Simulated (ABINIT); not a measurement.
Planning a run of ABINIT 10.8.3 on KI (Pm-3m). The input:

```
acell 3*1.0 Angstrom
rprim 
  4.291196660000 0.000000000000 0.000000000000
  0.000000000000 4.291196660000 0.000000000000
  0.000000000000 0.000000000000 4.291196660000
ntypat 2
znucl 19 53
natom 2
typat 1 2
xred 
  0.000000000000 0.000000000000 0.000000000000
  0.500000000000 0.500000000000 0.500000000000
pp_dirpath "pseudos"
pseudos "K.upf, I.upf"
ecut 32
ngkpt 2 2 2
nshiftk 1
shiftk 0 0 0
kptopt 1
chksymbreak 0
istwfk *1
occopt 1
irdwfk 1
optdriver 4
nband 60
gwcalctyp 10
ecutsigx 32
symsigma 1
nkptgw 4
kptgw 
  0.0000000000 0.0000000000 0.0000000000
  0.5000000000 0.0000000000 0.0000000000
  0.5000000000 0.5000000000 0.0000000000
  0.5000000000 0.5000000000 0.5000000000
bdgw 
  1 14
  1 14
  1 14
  1 14
ecuteps 3.9
irdscr 1
ppmodel 1
irdqps 1
indata_prefix "in"
outdata_prefix "out"
tmpdata_prefix "tmp"
```

```sh
OMP_NUM_THREADS=1 mpirun -n 4 abinit run.abi > log
```

**Question.** How long will it take on 4 MPI ranks of Arm Neoverse N1, shared host, and how much memory?

It took 19 s; on shared hardware allow 9.5 s to 38 s. Peak host memory was 0.7 GiB.

[Paths, hosts, dates, memory and timing lines, banners, echoed tables and standing remarks are left out of the program output.]

[Logs are printed without paths, hosts, clocks, repeated set-up lines and the standing remarks that a program may print on its own settings, such as how far it seeks lower states.]

[Runs of the session that timed out or met a known fault of the program may be left out.]

[Hosts, paths, dates, database ids (printed as entryN), source tags and the programs' standing remarks are cut or masked in the printed files.]

[G0W0 gaps are taken among the corrected bands and points alone; a level outside them can change the order at an edge.]

[Where the unnamed code stands beside ABINIT at settings called matched, ABINIT's density can come from a denser mesh and the files from another edition; pairs whose starting gaps differed by over 0.03 eV were left out, so agreement reads better than it is.]
